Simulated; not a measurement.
# Rb2Te: electronic free energy of the static lattice less the lowest against volume, fitted and tested on a withheld row

System: Rb2Te, 2 Rb and 1 Te in the cell, space group Fm-3m. From the study “Rb2Te: band edges against volume”.

Method: DFT LDA, scalar-relativistic, plane waves, PAW. Settings shared by all rows: cutoff 420 eV, 6×6×6 k-mesh, Gaussian occupations, smearing width 0.01 eV, band mesh 10×10×10. A parabola through the 4 points from -0.8 to 1.1 GPa with the conduction minimum at Γ gives a gap of 1.81 eV and a slope of 101 meV/GPa at zero pressure. Semilocal functionals usually give gaps that are too small, and light masses that are too light along with them. Spin–orbit coupling is left out, which can shift and split bands of the heavier elements.

Each row is one run; the cell is scaled evenly and the fractional positions agree within 0.0002.

Results; the value marked ? is withheld (times on 4 threads of Arm Neoverse V1, shared host):

| volume (Å³/atom) | electronic free energy of the static lattice less the lowest (meV/atom) | time |
| --- | --- | --- |
| 39.98 | 65.20 | 2.9 s |
| 42.332 | 24.97 | 3.1 s |
| 44.213 | ? | 3.1 s |
| 45.624 | 0.22 | 3.2 s |
| 48.447 | 0.00 | 3.6 s |
| 49.858 | 5.26 | 3.6 s |

Q: What electronic free energy of the static lattice less the lowest should the row at volume = 44.213 Å³/atom hold? Fit a suitable law to the other rows.

**Law.** Energy against volume follows the Birch–Murnaghan form, which is a polynomial in the Eulerian strain: second order (which fixes B′ at 4), a parabola in t = (V/45.624)^(−2/3) − 1. In symbols, E = c0 + c1 t + c2 t², with electronic free energy of the static lattice less the lowest in meV/atom.

**Fit.** Least squares on 5 rows gives c0 = 0.12962, c1 = 215.34 and c2 = 5334.75.

| volume (Å³/atom) | t | computed | fit | computed − fit |
| --- | --- | --- | --- | --- |
| 39.98 | 0.092028 | 65.20 | 65.128 | 0.072 |
| 42.332 | 0.051194 | 24.97 | 25.136 | -0.166 |
| 45.624 | 0 | 0.22 | 0.130 | 0.090 |
| 48.447 | -0.039234 | 0.00 | -0.107 | 0.107 |
| 49.858 | -0.057447 | 5.26 | 5.365 | -0.105 |

The slope vanishes at t = -0.02018, so the minimum lies at V = 45.624 × (1 + t)^(−3/2) = 47.04 Å³/atom. There B = V d²E/dV² = (4/9)(1 + t)² (d²E/dt²) / V = 15.5 GPa.

**Prediction.** At volume = 44.213 Å³/atom, t = 0.021164, so the law predicts 7.077 meV/atom. The computed value is 7.04 meV/atom, 0.037 below the prediction. The row lies between fitted rows, so this is an interpolation. The miss is smaller than the rms residual of the fit, 0.112.

[Hosts, paths, dates, database ids (printed as entryN), source tags and the programs' standing remarks are cut or masked in the printed files.]
